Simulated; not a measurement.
**The substitutional impurity La_In in In2O3 (R-3c) at charge +1**

How does the lattice of In2O3 (R-3c) respond to La_In at charge +1, and which states lie at the filling edge? The model is a cell of 80 host atoms with 1 In taken out and 1 La put in.

Program: an electronic-structure code. Level of theory: plane-wave PAW DFT, r2SCAN; relaxation and single points of a defect supercell at fixed charge in a uniform background. Results are calculated unless marked as measured.

## Step 1: Starting point

The cell holds 80 atoms: 31 In, 1 La and 48 O. Its edges and angles: a = 11.607 Å, b = 11.607 Å, c = 11.607 Å, α = 56.7°, β = 56.7°, γ = 56.7°. It derives from In2O3 (space group R-3c). Nearest the centre at fractional (0.429, 0.429, 0.429): La2 at 0.00 Å, O50 at 2.13 Å, O28 at 2.13 Å, O19 at 2.13 Å, O27 at 2.26 Å, O16 at 2.26 Å, O45 at 2.26 Å, In1 at 3.12 Å. The cell carries charge +1.

The host's dielectric constants go in as inputs: (5.22, 5.22, 4.98) for the electrons alone, (12.14, 12.14, 15.15) with the ions, computed on the host (DFPT, PBEsol, on the r2SCAN cell), and a cell off the functional's own equilibrium shifts the ionic part.

The cell's shortest repeat is 11.0 Å.

The run is spin-polarised, with the moment locked to 1 μB.

## Step 2: Geometry, r2SCAN

Each atom starts 0.05 Å or so off its site in a random direction: a symmetric start keeps its symmetry, and would miss off-centre moves and Jahn–Teller distortions. Forces are taken at one point at (¼, ¼, ¼). The cell holds 1 electron fewer than the neutral one, with a uniform background that keeps it neutral on the whole. The electron count is odd, so at least one spin is unpaired; this run locks the moment at 1 μB.

qp1_M1.relax/input.yaml

```yaml
crystal:
  lattice:
    - [5.50869548, 3.18044685, 9.70899349]
    - [-5.50869548, 3.18044685, 9.70899349]
    - [0.0, -6.36089361, 9.70899352]
  atoms:
    - { symbol: In, position: [0.32146711, 0.32146711, 0.32146711] }
    - { symbol: La, position: [0.42853289, 0.42853289, 0.42853289] }
    - { symbol: In, position: [0.17853289, 0.17853289, 0.17853289] }
    - { symbol: In, position: [0.07146711, 0.07146711, 0.07146711] }
    - { symbol: O, position: [0.02329444, 0.375, 0.22670556] }
    - { symbol: O, position: [0.375, 0.22670556, 0.02329444] }
    - { symbol: O, position: [0.22670556, 0.02329444, 0.375] }
    - { symbol: O, position: [0.47670556, 0.125, 0.27329444] }
    - { symbol: O, position: [0.27329444, 0.47670556, 0.125] }
    - { symbol: O, position: [0.125, 0.27329444, 0.47670556] }
    - { symbol: In, position: [0.32146711, 0.32146711, 0.82146711] }
    - { symbol: In, position: [0.42853289, 0.42853289, 0.92853289] }
    - { symbol: In, position: [0.17853289, 0.17853289, 0.67853289] }
    - { symbol: In, position: [0.07146711, 0.07146711, 0.57146711] }
    - { symbol: O, position: [0.02329444, 0.375, 0.72670556] }
    - { symbol: O, position: [0.375, 0.22670556, 0.52329444] }
    - { symbol: O, position: [0.22670556, 0.02329444, 0.875] }
    - { symbol: O, position: [0.47670556, 0.125, 0.77329444] }
    - { symbol: O, position: [0.27329444, 0.47670556, 0.625] }
    - { symbol: O, position: [0.125, 0.27329444, 0.97670556] }
    - { symbol: In, position: [0.32146711, 0.82146711, 0.32146711] }
    - { symbol: In, position: [0.42853289, 0.92853289, 0.42853289] }
    - { symbol: In, position: [0.17853289, 0.67853289, 0.17853289] }
    - { symbol: In, position: [0.07146711, 0.57146711, 0.07146711] }
    - { symbol: O, position: [0.02329444, 0.875, 0.22670556] }
    - { symbol: O, position: [0.375, 0.72670556, 0.02329444] }
    - { symbol: O, position: [0.22670556, 0.52329444, 0.375] }
    - { symbol: O, position: [0.47670556, 0.625, 0.27329444] }
    - { symbol: O, position: [0.27329444, 0.97670556, 0.125] }
    - { symbol: O, position: [0.125, 0.77329444, 0.47670556] }
    - { symbol: In, position: [0.32146711, 0.82146711, 0.82146711] }
    - { symbol: In, position: [0.42853289, 0.92853289, 0.92853289] }
    - { symbol: In, position: [0.17853289, 0.67853289, 0.67853289] }
    - { symbol: In, position: [0.07146711, 0.57146711, 0.57146711] }
    - { symbol: O, position: [0.02329444, 0.875, 0.72670556] }
    - { symbol: O, position: [0.375, 0.72670556, 0.52329444] }
    - { symbol: O, position: [0.22670556, 0.52329444, 0.875] }
    - { symbol: O, position: [0.47670556, 0.625, 0.77329444] }
    - { symbol: O, position: [0.27329444, 0.97670556, 0.625] }
    - { symbol: O, position: [0.125, 0.77329444, 0.97670556] }
    - { symbol: In, position: [0.82146711, 0.32146711, 0.32146711] }
    - { symbol: In, position: [0.92853289, 0.42853289, 0.42853289] }
    - { symbol: In, position: [0.67853289, 0.17853289, 0.17853289] }
    - { symbol: In, position: [0.57146711, 0.07146711, 0.07146711] }
    - { symbol: O, position: [0.52329444, 0.375, 0.22670556] }
    - { symbol: O, position: [0.875, 0.22670556, 0.02329444] }
    - { symbol: O, position: [0.72670556, 0.02329444, 0.375] }
    - { symbol: O, position: [0.97670556, 0.125, 0.27329444] }
    - { symbol: O, position: [0.77329444, 0.47670556, 0.125] }
    - { symbol: O, position: [0.625, 0.27329444, 0.47670556] }
    - { symbol: In, position: [0.82146711, 0.32146711, 0.82146711] }
    - { symbol: In, position: [0.92853289, 0.42853289, 0.92853289] }
    - { symbol: In, position: [0.67853289, 0.17853289, 0.67853289] }
    - { symbol: In, position: [0.57146711, 0.07146711, 0.57146711] }
    - { symbol: O, position: [0.52329444, 0.375, 0.72670556] }
    - { symbol: O, position: [0.875, 0.22670556, 0.52329444] }
    - { symbol: O, position: [0.72670556, 0.02329444, 0.875] }
    - { symbol: O, position: [0.97670556, 0.125, 0.77329444] }
    - { symbol: O, position: [0.77329444, 0.47670556, 0.625] }
    - { symbol: O, position: [0.625, 0.27329444, 0.97670556] }
    - { symbol: In, position: [0.82146711, 0.82146711, 0.32146711] }
    - { symbol: In, position: [0.92853289, 0.92853289, 0.42853289] }
    - { symbol: In, position: [0.67853289, 0.67853289, 0.17853289] }
    - { symbol: In, position: [0.57146711, 0.57146711, 0.07146711] }
    - { symbol: O, position: [0.52329444, 0.875, 0.22670556] }
    - { symbol: O, position: [0.875, 0.72670556, 0.02329444] }
    - { symbol: O, position: [0.72670556, 0.52329444, 0.375] }
    - { symbol: O, position: [0.97670556, 0.625, 0.27329444] }
    - { symbol: O, position: [0.77329444, 0.97670556, 0.125] }
    - { symbol: O, position: [0.625, 0.77329444, 0.47670556] }
    - { symbol: In, position: [0.82146711, 0.82146711, 0.82146711] }
    - { symbol: In, position: [0.92853289, 0.92853289, 0.92853289] }
    - { symbol: In, position: [0.67853289, 0.67853289, 0.67853289] }
    - { symbol: In, position: [0.57146711, 0.57146711, 0.57146711] }
    - { symbol: O, position: [0.52329444, 0.875, 0.72670556] }
    - { symbol: O, position: [0.875, 0.72670556, 0.52329444] }
    - { symbol: O, position: [0.72670556, 0.52329444, 0.875] }
    - { symbol: O, position: [0.97670556, 0.625, 0.77329444] }
    - { symbol: O, position: [0.77329444, 0.97670556, 0.625] }
    - { symbol: O, position: [0.625, 0.77329444, 0.97670556] }
  host:
    repeats: [2, 2, 2]
    atoms:
      - { symbol: In, position: [0.64293421, 0.64293421, 0.64293421] }
      - { symbol: In, position: [0.85706579, 0.85706579, 0.85706579] }
      # ... 8 more atoms of the perfect host
total_charge: 1
basis:
  ecutwfc: 500
  xc_grid: 2
hamiltonian:
  xc: r2scan
  pseudopotentials: { kind: paw, paw: { folder: soft_1 } }
kpoints:
  mp_grid: { grid: [1, 1, 1], shift: [0.25, 0.25, 0.25] }
magnetization:
  spin_polarized: true
  initial_magnetization: 1
  spin_locking: { lock_magnetization: hard }
scf:
  occupations: { method: fixed }
  max_iter: 80
output:
  forces: true
  charged_corrections:
    epsilon: [5.22, 5.22, 4.98]
    static_epsilon: [12.14, 12.14, 15.15]
    defect_position: [0.428533, 0.428533, 0.428533]
relax:
  f_tol: 0.02
  max_steps: 80
  random_displacement: { amplitude: 0.05, seed: 3752 }
checkpoint:
  write: "../qp1_M1.relax.run"
  compress: false
  write_wavefunctions: true
  write_every: 100000
```

Command:

```bash
dft run input.yaml --threads 8 --pin off --max-ram 15073MiB --backend cpu --events-out ev --progress --plain --runs-dir out
```

Numbers of over 12 decimals in the logs are rounded to 6 here.

The log of the run:

```text
[... repeated set-up lines and file paths are left out, and long positions are rounded to six places ...]
Warning: This run holds its total moment fixed (magnetization.spin_locking.lock_magnetization: hard) and mixes its density by anderson or broyden (scf.mixing.algorithm, typed or taken by auto). [...]
Engine: dft, aarch64-unknown-linux-gnu
Pseudopotentials: kind: paw
Pseudopotential: In, paw, valence charge 13, recommended cutoff 500 eV (meta_gga), soft_1/In.paw
Pseudopotential: La, paw, valence charge 11, recommended cutoff 500 eV (meta_gga), soft_1/La.paw
Pseudopotential: O, paw, valence charge 6, recommended cutoff 500 eV (meta_gga), soft_1/O.paw
Functional definition: r2SCAN
  parameter k0 = 0.174
  parameter k1 = 0.065
  parameter a1 = 4.9479
  exchange = r2scan_x(k0 = k0, k1 = k1, a1 = a1)
  correlation = r2scan_c
Crystal: 80 atoms, lattice volume = 1020.616 Å³
Basis set: ecut = 500 eV, 25859 PW (Γ), exchange–correlation on 180×180×180 points (8 copies of the dense FFT grid, shifted against one another)
Bands: 431, of which v1, the nominal top of the filled ones, is band 351 counted from 1 (350 counted from 0)
Symmetry: 1 space group operations
k-points: 1
Non-local potential: In, projectors of the file, l = 0: 2, l = 1: 2, l = 2: 2, l = 3: 1
Non-local potential: La, projectors of the file, l = 0: 3, l = 1: 2, l = 2: 2, l = 3: 3
Non-local potential: O, projectors of the file, l = 0: 2, l = 1: 2, l = 2: 1
PAW form: soft (Blöchl's): semilocal exchange-correlation on the pseudo side does not see the compensation charge
PAW frozen core: In, regenerated for the run's functional (the file was generated under x = pbe(κ = 0.804, μ = 0.219515), c = pbe(β = 0.066725))
PAW frozen core: La, regenerated for the run's functional (the file was generated under x = pbe(κ = 0.804, μ = 0.219515), c = pbe(β = 0.066725))
PAW frozen core: O, regenerated for the run's functional (the file was generated under x = pbe(κ = 0.804, μ = 0.219515), c = pbe(β = 0.066725))
PAW one-centre angular grid: In, 590 points (default); XC on 160 Gauss nodes
PAW one-centre angular grid: La, 974 points (default); XC on 160 Gauss nodes
PAW one-centre angular grid: O, 302 points (default); XC on 160 Gauss nodes
Initial density: superposition of atomic densities (chi_scale 0.1, normalization cell, long waves kept (reshape's long-wave potential 0.13 eV rms))
Starting moments: Σ|m| = 1 μB on 80 of 80 sites
Initial wavefunctions: pseudopotential atomic-orbital guess
Functional: x = r2scan, c = r2scan; τ floored in thin density (d = 2e-4 eV/Å³)
SCF iter   1: F=—  HF=-207565.996596 eV  |F-HF|=—  |Δ(HF+E_count)|=         —  Δρ=3.88e-2 (↑3.80e-2 ↓3.88e-2)  dr2=5.65e1  dr2_τ=9.92e-1  dr2_m=1.11e-1  M=1.000 μB ∫|m|=1.068 μB  β_m=1.20  ethr=3.10e-3  ⟨swp⟩=4.0  Hψ=2474  notcnv=0  defer=142
preconditioner: auto → Resta (q_TF=auto, 2.563 Å⁻¹)  ε∞=4.3  [insulator: Δε(μ)=0.046 eV  Ē_g=16.926 eV  n_scr=294 (ndim 8)  ℏωp=30.7 eV  f_vac=0.000  ε∞_Penn≈4.3]
spin=Collinear: Resta preconditioning applied to the charge; magnetization (m = ρ↑ − ρ↓) channel mixes plain (no charge-response kernel on spin).
SCF iter   2: F=—  HF=-207559.646351 eV  |F-HF|=—  |Δ(HF+E_count)|=    6.35e0  Δρ=2.68e-2 (↑2.68e-2 ↓2.67e-2)  dr2=2.61e1  dr2_τ=1.20e-1  dr2_m=1.23e-2  M=1.000 μB ∫|m|=1.186 μB  β_m=1.20  ethr=3.10e-3  ⟨swp⟩=3.0  Hψ=1650  notcnv=0  defer=156  κ⁻¹=1.0e0(r=1)
SCF iter   3: F=—  HF=-207556.210052 eV  |F-HF|=—  |Δ(HF+E_count)|=    3.44e0  Δρ=1.41e-2 (↑1.01e-2 ↓1.41e-2)  dr2=4.11e0  dr2_τ=6.79e-2  dr2_m=1.96e-1  M=1.000 μB ∫|m|=1.334 μB  β_m=1.20  ethr=3.10e-3  ⟨swp⟩=3.0  Hψ=2372  notcnv=0  defer=156  κ⁻¹=8.3e-2(r=2)
SCF iter   4: F=—  HF=-207555.926296 eV  |F-HF|=—  |Δ(HF+E_count)|=   2.84e-1  Δρ=7.38e-3 (↑7.19e-3 ↓7.38e-3)  dr2=1.61e0  dr2_τ=2.19e-2  dr2_m=2.13e-3  M=1.000 μB ∫|m|=1.264 μB  β_m=1.20  ethr=5.86e-4  ⟨swp⟩=2.0  Hψ=1415  notcnv=0  defer=157  κ⁻¹=3.3e-2(r=3)
SCF iter   5: F=—  HF=-207555.899140 eV  |F-HF|=—  |Δ(HF+E_count)|=   2.72e-2  Δρ=5.75e-3 (↑3.28e-3 ↓5.75e-3)  dr2=5.51e-1  dr2_τ=1.25e-2  dr2_m=5.45e-2  M=1.000 μB ∫|m|=1.217 μB  β_m=1.20  ethr=2.29e-4  ⟨swp⟩=2.0  Hψ=927  notcnv=0  defer=157  κ⁻¹=5.9e-3(r=4)
SCF iter   6: F=—  HF=-207555.911565 eV  |F-HF|=—  |Δ(HF+E_count)|=   1.24e-2  Δρ=2.44e-3 (↑2.44e-3 ↓2.43e-3)  dr2=1.71e-1  dr2_τ=2.96e-3  dr2_m=9.65e-4  M=1.000 μB ∫|m|=1.208 μB  β_m=1.20  ethr=7.86e-5  ⟨swp⟩=2.0  Hψ=1415  notcnv=0  defer=157  κ⁻¹=4.5e-3(r=5)
SCF iter   7: F=—  HF=-207555.957120 eV  |F-HF|=—  |Δ(HF+E_count)|=   4.56e-2  Δρ=3.19e-3 (↑1.17e-3 ↓3.19e-3)  dr2=1.56e-1  dr2_τ=3.27e-3  dr2_m=2.14e-2  M=1.000 μB ∫|m|=1.218 μB  β_m=1.20  ethr=2.44e-5  ⟨swp⟩=2.0  Hψ=1416  notcnv=0  defer=157  κ⁻¹=5.5e-4(r=6)
SCF iter   8: F=—  HF=-207555.960825 eV  |F-HF|=—  |Δ(HF+E_count)|=   3.70e-3  Δρ=8.03e-4 (↑7.60e-4 ↓8.03e-4)  dr2=1.85e-2  dr2_τ=2.43e-4  dr2_m=2.52e-4  M=1.000 μB ∫|m|=1.204 μB  β_m=1.20  ethr=2.22e-5  ⟨swp⟩=2.0  Hψ=1415  notcnv=0  defer=157  κ⁻¹=3.2e-4(r=7)
SCF iter   9: F=—  HF=-207555.966739 eV  |F-HF|=—  |Δ(HF+E_count)|=   5.91e-3  Δρ=6.76e-4 (↑3.89e-4 ↓6.76e-4)  dr2=7.26e-3  dr2_τ=1.39e-4  dr2_m=8.30e-4  M=1.000 μB ∫|m|=1.206 μB  β_m=1.20  ethr=2.64e-6  ⟨swp⟩=2.0  Hψ=1417  notcnv=0  defer=157  κ⁻¹=1.1e-4(r=8)
[...]
relax step   7: F+E_penalty+E_count = -207558.62593422 eV  Δ(F+E_penalty+E_count) = +6.081e-3 eV  max|allowed force component| = 1.929e-1 eV/Å  Δτ_max = 0.0299 Å  (13 SCF iters, rejected (line search))
[...]
relax step   8: F+E_penalty+E_count = -207558.63864200 eV  Δ(F+E_penalty+E_count) = -6.626e-3 eV  max|allowed force component| = 6.731e-3 eV/Å  Δτ_max = 0.0149 Å  (13 SCF iters, accepted)
NSCF: frozen V_eff on 1 k-points
the band table was solved once a step of the walk had ended and its energy, with any forces and stress, was formed, with the checks that follow a solve (3337 applications of the Hamiltonian). They found nothing against the state; [...]
iter 1 solved again at ethr=1.00e-12 eV; its pass at ethr=3.10e-3 eV (dr2=6.72e-9 eV) is discarded
SCF iter   1: F=—  HF=-207558.638642 eV  |F-HF|=—  |Δ(HF+E_count)|=         —  Δρ=5.41e-7 (↑4.54e-7 ↓5.41e-7)  dr2=6.52e-9  dr2_τ=1.06e-10  dr2_m=2.79e-10  M=1.000 μB ∫|m|=1.221 μB  β_m=1.20  ethr=1.00e-12  ⟨swp⟩=2.0  Hψ=3094  notcnv=0
SCF iter   2: F=-207558.638642 eV  HF=-207558.638642 eV  |F-HF|=4.42e-9  |Δ(HF+E_count)|=   4.31e-9  Δρ=3.36e-7 (↑3.36e-7 ↓3.36e-7)  dr2=3.40e-9  dr2_τ=3.63e-11  dr2_m=4.50e-12  M=1.000 μB ∫|m|=1.221 μB  ethr=1.00e-12  ⟨swp⟩=2.0  Hψ=1571  notcnv=0
SCF 9 converged in 2 iterations: F = -207558.638642 eV  dr2 = 3.40e-9
NSCF: frozen V_eff on 1 k-points
the band table was solved once a step of the walk had ended and its energy, with any forces and stress, was formed, with the checks that follow a solve (2380 applications of the Hamiltonian). They found nothing against the state; [...]
SCF converged after 2 iterations
Stability not checked: this state was not tested for a lower state beside it, because the mixer in use, unlike msr1, does not test its closes by its own steps (another_mixer; see scf.mixing.algorithm and scf.lower_state_search)
Magnetization: 1.0000 μB (351.0000 up, 350.0000 down)
Absolute magnetization: 1.2250 μB (∫|ρ↑−ρ↓|, with the PAW one-centre terms)
Spin contamination: 0.0034 ħ² per cell (⟨S²⟩ above its minimum at these occupations)
Per-site moments (μB) at R_I (Å): [(-8.590094525809019e-5, 0.878468), (0.023161, 0.938740), (-2.6970098337131513e-5, 0.876452), [... 77 left out ...]
Free energy (F): -207558.638642 eV
Harris-Foulkes:  -207558.638642 eV  (|F-HF|=4.42e-9)
Internal energy: -207558.638642 eV  (E = F + TS)
E sigma→0 (E₀):  -207558.638642 eV
Fermi energy:    8.686374 (↑ 8.613118, ↓ 8.686374) eV
--- Per-component energies (eV) ---
  E_band       = -150.692266
  E_kinetic    = 15172.358663
  E_local      = -44576.120227  (includes V_loc(G=0)·N_el)
  E_nonlocal   = 12815.946064
  E_hartree    = 17597.244448
  E_xc         = -7562.595478
  E_vxc        = -7905.415702  (∫ρ·V_xc dr)
  E_paw        = -144816.813658  (= ΣΔE_a)
  E_vpaw       = -11359.243073  (= ΣTr[D̂ρ^β])
  E_aug_tail   = 0.009594  (compensation charges beyond the density's cutoff)
  E_vtau       = 507.283295  (kinetic-family band-sum trace: ∫τ·v_τ [+ j·A + Jᵃ·Aᵃ] dr)
  E_ewald      = -56217.135132
  E_core_change = 28.467086  (= ΣΔE_core)
  E_smearing   = -0.000000  (= −TS)
  E_closure    = -0.000000  (closes the sum)
  E_deformation_potential = 17.951978  (in the stress; not in F)
  Σ components = -207558.638642   (vs F -207558.638642, Δ=0.00e0)
--- Forces (eV/Å), atoms counted from 1 ---
  atom   1  In    -0.00218231    -0.00297843     0.00112843
  atom   2  La    -0.00055155     0.00138883     0.00499077
  [... 13 atoms left out ...]
  atom  16  O      0.00150159     0.00474591     0.00113953
  [... 2 atoms left out ...]
  atom  19  O     -0.00245814     0.00093140     0.00095350
  [... 7 atoms left out ...]
  atom  27  O      0.00010737    -0.00073257     0.00177493
  atom  28  O      0.00116236     0.00023468    -0.00018373
  [... 5 atoms left out ...]
  atom  34  In     0.00124672    -0.00375550    -0.00263178
  [... 10 atoms left out ...]
  atom  45  O     -0.00047330    -0.00121649     0.00138216
  [... 4 atoms left out ...]
  atom  50  O     -0.00262557    -0.00076755    -0.00104091
  [... 13 atoms left out ...]
  atom  64  In     0.00092543     0.00215002    -0.00152352
  [... 16 atoms left out ...]
  max |Σ_I F_I| component: 2.79e-4 eV/Å
--- Charged-cell corrections in eV (Makov–Payne, q = +1.000 e, ε = [12.140, 12.140, 15.150]) ---
  F (periodic)     = -207558.638642  (uncorrected; the corrections below are reported, never added to it)
  E_corr1          = +0.158000  (monopole, q²α_M/2ε̄L, of the cell on which ε is isotropic)
  F Makov-Payne    = -207558.480642  (F + E_corr1; no measured alignment; for a localised charge, not one spread in a band: unchecked)
  no potential alignment in this run, which stands beside a crystal: run the host's input off dft write-host-input, and read the two finished runs by dft place-levels (neither reads a slab, a wire or a sheet, whose cell leaves a vacuum)
--- Band table (eV) ---
  k-point 0 ↑: bands = ["-21.6206", "-10.0946", "-9.8442", "-9.7751", [... 423 left out ...] "19.4508", "19.4880", "19.5146", "19.5233"]
  k-point 0 ↓: bands = ["-21.5911", "-9.8361", "-9.7878", "-9.6802", [... 423 left out ...] "19.4608", "19.4995", "19.5251", "19.5345"]
--- Relaxed structure (8 steps of the walk, 6 accepted, 0 SCFs on fresh bases) ---
  F+E_penalty+E_count = -207558.63864200 eV   max|allowed force component| = 6.731e-3 eV/Å
  atoms:
    - { symbol: In, position: [0.321664, 0.322192, 0.322626] }
    - { symbol: La, position: [0.432798, 0.439158, 0.441519] }
    [... 13 atoms left out ...]
    - { symbol: O, position: [0.376843, 0.220788, 0.524676] }
    [... 2 atoms left out ...]
    - { symbol: O, position: [0.244562, 0.474391, 0.653544] }
    [... 7 atoms left out ...]
    - { symbol: O, position: [0.219105, 0.523934, 0.377842] }
    - { symbol: O, position: [0.477789, 0.645808, 0.252090] }
    [... 5 atoms left out ...]
    - { symbol: In, position: [0.061044, 0.573178, 0.572400] }
    [... 10 atoms left out ...]
    - { symbol: O, position: [0.523345, 0.377951, 0.222431] }
    [... 4 atoms left out ...]
    - { symbol: O, position: [0.647093, 0.254006, 0.473537] }
    [... 13 atoms left out ...]
    - { symbol: In, position: [0.572718, 0.574213, 0.064798] }
    [... 16 atoms left out ...]
```

The job ended after 10 min (8 threads of Arm Neoverse V1, shared host; peak memory 6.8 GiB).

Relaxation path:

| step | energy less that of the first step (eV) | largest force component (eV/Å) |
| --- | --- | --- |
| 1 | 0.0000 | 2.1251 |
| 2 | -2.2672 | 0.5317 |
| 3 | -2.5901 | 0.2818 |
| 4 | -2.6549 | 0.2024 |
| 5 | -2.6635 | 0.1299 |
| 6 | -2.6396 | 0.2553 |
| 7 | -2.6574 | 0.1929 |
| 8 | -2.6701 | 0.0067 |

Relaxation steps 6, 7 were tried and not accepted.

The atoms that moved most (Å, from the sites as typed, ahead of the random displacement, the mean shift of all atoms taken out):

| atom | dx | dy | dz | length |
| --- | --- | --- | --- | --- |
| O19 | -0.143 | -0.279 | -0.025 | 0.315 |
| La2 | -0.033 | -0.034 | 0.270 | 0.274 |
| O50 | 0.230 | 0.030 | -0.004 | 0.232 |
| O28 | -0.106 | 0.206 | 0.006 | 0.232 |
| In11 | 0.023 | -0.101 | 0.041 | 0.111 |
| O36 | 0.052 | -0.006 | -0.097 | 0.110 |
| In34 | -0.065 | -0.033 | -0.076 | 0.105 |
| O55 | -0.024 | 0.037 | -0.088 | 0.099 |

The largest force component ends at 0.0067 eV/Å, within the tolerance of 0.02 eV/Å. The energy fell by 2.67 eV, counted from the randomly displaced start.

Neighbours of La2 at the end:

| atom | distance (Å) |
| --- | --- |
| O28 | 2.276 |
| O50 | 2.282 |
| O19 | 2.283 |
| O27 | 2.490 |
| O16 | 2.492 |
| O45 | 2.511 |
| In1 | 3.369 |
| In34 | 3.371 |
| In54 | 3.395 |
| In64 | 3.417 |

(Continued in part 2 of 2.)

[Logs are printed without paths, hosts, clocks, repeated set-up lines and the standing remarks that a program may print on its own settings, such as how far it seeks lower states.]

[Hosts, paths, dates, database ids (printed as entryN), source tags and the programs' standing remarks are cut or masked in the printed files.]

[A defect's name tells the site on which it was built; relaxed atoms can leave that site.]

[For some hosts the program warned that the k-mesh of the response run may be too coarse for force constants and the static dielectric constant; such warnings are not shown here.]
